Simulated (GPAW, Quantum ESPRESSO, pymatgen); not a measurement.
# SnSe2: relaxed cells against the measured structure

The experiment: a structure determination of SnSe2 (doi:10.1016/0925-8388(92)90566-r, 1992; from the Crystallography Open Database) gives coordinates of symmetry P-3m1 and, in the standard setting, a = 3.8110 Å, c = 6.1360 Å; the temperature isn't stated. Of 3 other database entries left by a screen for date, conditions and known doubts (one for each paper, copies merged, outliers from papers on other subjects dropped), 3 agree within 0.3 % on the edges; their volumes differ by -0.3 to +0.1 %. An edge of 3.811 Å at 300 K is reported in arxiv:1803.05430. The calculations give a static lattice, without the thermal and zero-point expansion that the measured cell holds, so a cell somewhat smaller than measured can be the better one. The base settings aren't converged: a higher cutoff moves the PBE volume by -2.9 %. How near does each level of theory come, and at what cost?

Program: Quantum ESPRESSO 7.5. Level of theory: plane-wave DFT, scalar-relativistic, without spin-orbit coupling; levels PBE, LDA, vdW-DF-cx, rVV10, rev-vdW-DF2 and PBE-D3(BJ), program as each step says. Results are calculated unless marked as measured.

Report form: the programs' logs are mostly left out.

### 1. The structure

It takes space group P-3m1 (No. 164, trigonal). Conventional cell: a = 3.811 Å, b = 3.811 Å, c = 6.136 Å, α = 90.00°, β = 90.00°, γ = 120.00°. Nearest to Sn lie 6 Se at 2.68 Å. Nearest to Se lie 3 Sn at 2.68 Å. Farther neighbours and most contacts between anions are not listed.

### 2. PBE, the base run (Quantum ESPRESSO, GBRV 1.5 ultrasoft)

PBE is the base level; it sets the cell against which the other runs are read. The cutoff is 544 eV.

pw.in reads:

```
&control
  calculation = 'vc-relax'
  pseudo_dir = './'
  outdir = './tmp'
  disk_io = 'none'
  tstress = .true.
  tprnfor = .true.
  forc_conv_thr = 3.89e-04
  etot_conv_thr = 1.0e-4
  nstep = 60
/
&system
  ibrav = 0
  nat = 3
  ntyp = 2
  ecutwfc = 40
  ecutrho = 240
  occupations = 'smearing'
  smearing = 'fd'
  degauss = 0.00367
/
&electrons
  conv_thr = 1.5e-08
  mixing_beta = 0.4
  electron_maxstep = 120
/
&ions
/
&cell
  press_conv_thr = 0.15
/
ATOMIC_SPECIES
  Sn 118.710 sn_pbe_v1.4.uspp.F.UPF
  Se 78.971 se_pbe_v1.uspp.F.UPF
CELL_PARAMETERS angstrom
  3.81100000 0.00000000 0.00000000
  -1.90550000 3.30042281 0.00000000
  0.00000000 0.00000000 6.13600000
ATOMIC_POSITIONS crystal
  Sn 0.00000000 0.00000000 0.00000000
  Se 0.33333333 0.66666667 0.24900000
  Se 0.66666667 0.33333333 0.75100000
K_POINTS automatic
  8 8 5 0 0 0
```

Launch:

```sh
OMP_NUM_THREADS=1 mpirun -n 4 pw.x -nk 4 -in pw.in > pw.x.log
```

Elapsed: 1.7 min, on 4 MPI ranks of Arm Neoverse V1, shared host; peak memory 0.44 GiB.

Step by step:

| step | energy less that of the first step (eV) | largest force (eV/Å) | volume (Å³) |
| --- | --- | --- | --- |
| 1 | 0.0000 | 0.7982 | 77.18 |
| 2 | -0.0765 | 0.3432 | 79.40 |
| 3 | -0.1033 | 0.0394 | 81.62 |
| 4 | -0.1041 | 0.0817 | 82.02 |
| 5 | -0.1048 | 0.0970 | 82.35 |
| 6 | -0.1059 | 0.0997 | 82.78 |
| 7 | -0.1074 | 0.0871 | 83.37 |
| 8 | -0.1092 | 0.0512 | 84.13 |
| 9 | -0.1106 | 0.0078 | 84.90 |
| 10 | -0.1113 | 0.0324 | 85.05 |
| 11 | -0.1122 | 0.0522 | 85.00 |
| 12 | -0.1126 | 0.0357 | 84.86 |
| 13 | -0.1127 | 0.0111 | 84.86 |
| 14 | -0.1127 | 0.0010 | 84.91 |
| 15 | -0.1127 | 0.0006 | 84.96 |
| 16 | -0.1177 | 0.0020 | 84.96 |

| conventional cell, symmetrised | before | after | change |
| --- | --- | --- | --- |
| a (Å) | 3.811 | 3.877 | +1.7 % |
| b (Å) | 3.811 | 3.877 | +1.7 % |
| c (Å) | 6.136 | 6.526 | +6.4 % |
| volume (Å³/atom) | 25.73 | 28.32 | +10.1 % |

The atoms that moved most (Å, as changes of fractional coordinates times the final cell):

| atom | dx | dy | dz | length |
| --- | --- | --- | --- | --- |
| Se2 | 0.000 | 0.000 | -0.033 | 0.033 |
| Se3 | 0.000 | 0.000 | 0.033 | 0.033 |

Final coordinates:

```cif
data_structure
_symmetry_space_group_name_H-M 'P 1'
_symmetry_Int_Tables_number 1
_cell_length_a 3.8771
_cell_length_b 3.8771
_cell_length_c 6.5264
_cell_angle_alpha 90.000
_cell_angle_beta 90.000
_cell_angle_gamma 120.000
_cell_volume 84.96
loop_
_atom_site_label
_atom_site_type_symbol
_atom_site_fract_x
_atom_site_fract_y
_atom_site_fract_z
_atom_site_occupancy
Sn1 Sn 0.00000 0.00000 0.00000 1
Se2 Se 0.33333 0.66667 0.24391 1
Se3 Se 0.66667 0.33333 0.75609 1
```

Quantum ESPRESSO ends a cell relaxation with one calculation on a basis chosen anew, whose energy isn't comparable with those of the walk. The program keeps the symmetry of the start, so no distortion to lower symmetry was tested.

Conventional cell: a = 3.8771 Å (+1.73 %), c = 6.5264 Å (+6.36 %); volume 28.321 Å³ an atom.

PBE: volume error +10.1 %.

### 3. LDA

LDA binds too strongly as a rule, so it should give a small cell.

pw.in: that of step 2 with these lines changed.

```diff
@@ -32,4 +32,4 @@
 ATOMIC_SPECIES
-  Sn 118.710 sn_pbe_v1.4.uspp.F.UPF
-  Se 78.971 se_pbe_v1.uspp.F.UPF
+  Sn 118.710 sn_lda_v1.4.uspp.F.UPF
+  Se 78.971 se_lda_v1.uspp.F.UPF
 CELL_PARAMETERS angstrom
```

Run time: 1.7 min. Hardware: 4 MPI ranks; peak memory 0.41 GiB; 6.7 min of CPU time.

Conventional cell: a = 3.8089 Å (-0.06 %), c = 5.7946 Å (-5.56 %); volume 24.268 Å³ an atom.

LDA: volume error -5.7 %, against +10.1 % for PBE; the edges move by 11.21 % at most.

### 4. vdW-DF-cx

vdW-DF-cx is a nonlocal functional that holds dispersion in the density itself; it runs on the PBE potentials.

pw.in: that of step 3 with these lines changed.

```diff
@@ -20,2 +20,3 @@
   degauss = 0.00367
+  input_dft = 'vdw-df-cx'
 /
@@ -32,4 +33,4 @@
 ATOMIC_SPECIES
-  Sn 118.710 sn_lda_v1.4.uspp.F.UPF
-  Se 78.971 se_lda_v1.uspp.F.UPF
+  Sn 118.710 sn_pbe_v1.4.uspp.F.UPF
+  Se 78.971 se_pbe_v1.uspp.F.UPF
 CELL_PARAMETERS angstrom
```

The job ended after 2.5 min (4 MPI ranks; peak memory 0.54 GiB).

Conventional cell: a = 3.8343 Å (+0.61 %), c = 6.0572 Å (-1.29 %); volume 25.707 Å³ an atom.

vdW-DF-cx: volume error -0.1 %, against +10.1 % for PBE; the edges move by 7.19 % at most.

### 5. rVV10

rVV10 joins a stiff exchange to a nonlocal correlation term; it runs on the PBE potentials.

pw.in: that of step 4 with these lines changed.

```diff
@@ -20,3 +20,3 @@
   degauss = 0.00367
-  input_dft = 'vdw-df-cx'
+  input_dft = 'rvv10'
 /
```

It took 2.3 min on 4 MPI ranks; peak memory 0.59 GiB; 9.3 min of CPU time.

Conventional cell: a = 3.9348 Å (+3.25 %), c = 6.0251 Å (-1.81 %); volume 26.928 Å³ an atom.

rVV10: volume error +4.7 %, against +10.1 % for PBE; the edges move by 7.68 % at most.

### 6. rev-vdW-DF2

rev-vdW-DF2 pairs the second vdW-DF kernel with a softer exchange; it runs on the PBE potentials.

pw.in: that of step 5 with these lines changed.

```diff
@@ -20,3 +20,3 @@
   degauss = 0.00367
-  input_dft = 'rvv10'
+  input_dft = 'vdw-df2-b86r'
 /
```

It took 2.2 min on 4 MPI ranks; peak memory 0.61 GiB.

Conventional cell: a = 3.8671 Å (+1.47 %), c = 6.1268 Å (-0.15 %); volume 26.449 Å³ an atom.

rev-vdW-DF2: volume error +2.8 %, against +10.1 % for PBE; the edges move by 6.12 % at most.

### 7. PBE (GPAW)

Another program, GPAW, with other potentials tests how much of the PBE result belongs to the implementation.

run.py reads:

```python
from ase import Atoms
from ase.constraints import FixSymmetry
from ase.filters import FrechetCellFilter
from ase.optimize import BFGS
from ase.parallel import parprint
from gpaw import GPAW, PW, FermiDirac

atoms = Atoms(["Sn", "Se", "Se"],
              cell=[[3.811, 0.0, 0.0], [-1.9055, 3.30042281, 0.0], [0.0, 0.0, 6.136]],
              scaled_positions=[[0.0, 0.0, 0.0], [0.33333333, 0.66666667, 0.249], [0.66666667, 0.33333333, 0.751]],
              pbc=True)
atoms.calc = GPAW(mode=PW(700), xc="PBE", kpts={"size": (8, 8, 5), "gamma": True},
                  occupations=FermiDirac(0.05), convergence={"density": 1e-6}, maxiter=150, txt="gpaw.txt")
atoms.set_constraint(FixSymmetry(atoms))
opt = BFGS(FrechetCellFilter(atoms), trajectory="relax.traj")
done = opt.run(fmax=0.01, steps=60)
parprint("converged:", done)
parprint("cell:", atoms.cell.cellpar().round(5))
parprint("pressure (GPa): %.3f" % (-atoms.get_stress()[:3].mean() * 160.21766))
```

Launch:

```sh
OMP_NUM_THREADS=1 mpirun -n 4 gpaw python run.py > run.log
```

Conventional cell: a = 3.8680 Å (+1.50 %), c = 6.9713 Å (+13.61 %); volume 30.109 Å³ an atom.

PBE (GPAW): volume error +17.0 %, against +10.1 % for PBE; the edges move by 6.82 % at most; the base run's own cutoff isn't converged, which accounts for part at most of it.

### 8. PBE-D3(BJ)

A dispersion term is added to PBE, to see how much it pulls the cell in.

pw.in: that of step 6 with these lines changed.

```diff
@@ -20,3 +20,5 @@
   degauss = 0.00367
-  input_dft = 'vdw-df2-b86r'
+  vdw_corr = 'dft-d3'
+  dftd3_version = 4
+  dftd3_threebody = .false.
 /
```

Launch:

```sh
OMP_NUM_THREADS=1 mpirun -n 4 pw.x -nk 4 -in pw.in > pw.x.log
```

Run time: 1.7 min. Hardware: 4 MPI ranks; peak memory 0.44 GiB.

Conventional cell: a = 3.8428 Å (+0.83 %), c = 5.9703 Å (-2.70 %); volume 25.450 Å³ an atom.

PBE-D3(BJ): volume error -1.1 %, against +10.1 % for PBE; the edges move by 8.52 % at most.

### 9. Side by side

| run | Δa (%) | Δc (%) | c/a | ΔV (%) | largest atom shift from the start (Å) | wall time |
| --- | --- | --- | --- | --- | --- | --- |
| PBE | +1.73 | +6.36 | 1.6833 | +10.1 | 0.033 | 1.7 min |
| LDA | -0.06 | -5.56 | 1.5213 | -5.7 | 0.131 | 1.7 min |
| vdW-DF-cx | +0.61 | -1.29 | 1.5797 | -0.1 | 0.086 | 2.5 min |
| rVV10 | +3.25 | -1.81 | 1.5312 | +4.7 | 0.110 | 2.3 min |
| rev-vdW-DF2 | +1.47 | -0.15 | 1.5843 | +2.8 | 0.072 | 2.2 min |
| PBE (GPAW) | +1.50 | +13.61 | 1.8023 | +17.0 | 0.143 | – |
| PBE-D3(BJ) | +0.83 | -2.70 | 1.5536 | -1.1 | 0.105 | 1.7 min |

The measured c/a is 1.6101. Shifts are changes of fractional coordinates times the final cell. Quantum ESPRESSO times are on 4 MPI ranks of Arm Neoverse V1, shared host.

### 10. What came out

```
measured volume                            : 25.726 Å³ an atom
range over the levels shown, base settings : -5.7 to +10.1 %
a, vdW-DF-cx                               : 3.8343 Å (measured 3.8110 Å)
c, vdW-DF-cx                               : 6.0572 Å (measured 6.1360 Å)
```

Among the levels shown here at base settings, second runs of a level in another program or with other potentials apart, nearest the measured volume is vdW-DF-cx (-0.1 %) and furthest PBE (+10.1 %). Thermal and zero-point motion add to the measured volume, from a few tenths of a percent in stiff or open networks to a few percent in soft salts, soft metals and crystals of the lightest elements, and a static lattice lacks it, so the fair target lies somewhat below the measured value, by an amount that wasn't calculated. The other entries differ from the reference by up to 0.3 % in volume. The order among levels that lie close together is therefore not settled, and convergence was looked at for the base level at most. LDA and PBE bracket the measured volume, as they mostly do. Dispersion changes the volume by -11.2 points in PBE-D3(BJ). PBE (GPAW) lands +7.0 points from the PBE run in Quantum ESPRESSO (single edges by up to 7.2 %); the base run's own cutoff isn't converged, which accounts for part at most of it. The error isn't isotropic: the best volume hides -1.3 % on c and +0.6 % on a. The c edge, +6.4 % in PBE, looks held by weak forces. There a level without dispersion stops on a nearly flat energy surface, and one that lands near the measurement does so by cancelling errors. The levels differ most on c (a spread of 11.9 points, against 3.3 on a), the soft direction of this structure. A further PBE run with a higher cutoff moved an edge by 2.29 % and the volume by -2.9 %, so the base settings aren't converged to better than that, and agreement or rank within it isn't safe. The structure is made of layers or chains that weak forces hold together. Along that direction a level without dispersion stops on a nearly flat energy surface, so its cell there is poorly defined and sensitive to settings. Among the Quantum ESPRESSO levels shown, wall times run from 1.7 min (LDA) to 2.5 min (vdW-DF-cx); they depend on the number of relaxation steps and on a shared host as well as on the functional. The series held 12 more runs that this account leaves out, of which 2 used unsound settings on purpose. Further levels at base settings are among them, so «nearest», «furthest» and the ranges hold for the levels shown alone.

[Logs are printed without paths, hosts, clocks, repeated set-up lines and the standing remarks that a program may print on its own settings, such as how far it seeks lower states.]

[Hosts, paths, dates, database ids (printed as entryN), source tags and the programs' standing remarks are cut or masked in the printed files.]

[Quantum ESPRESSO's closing line is left out.]
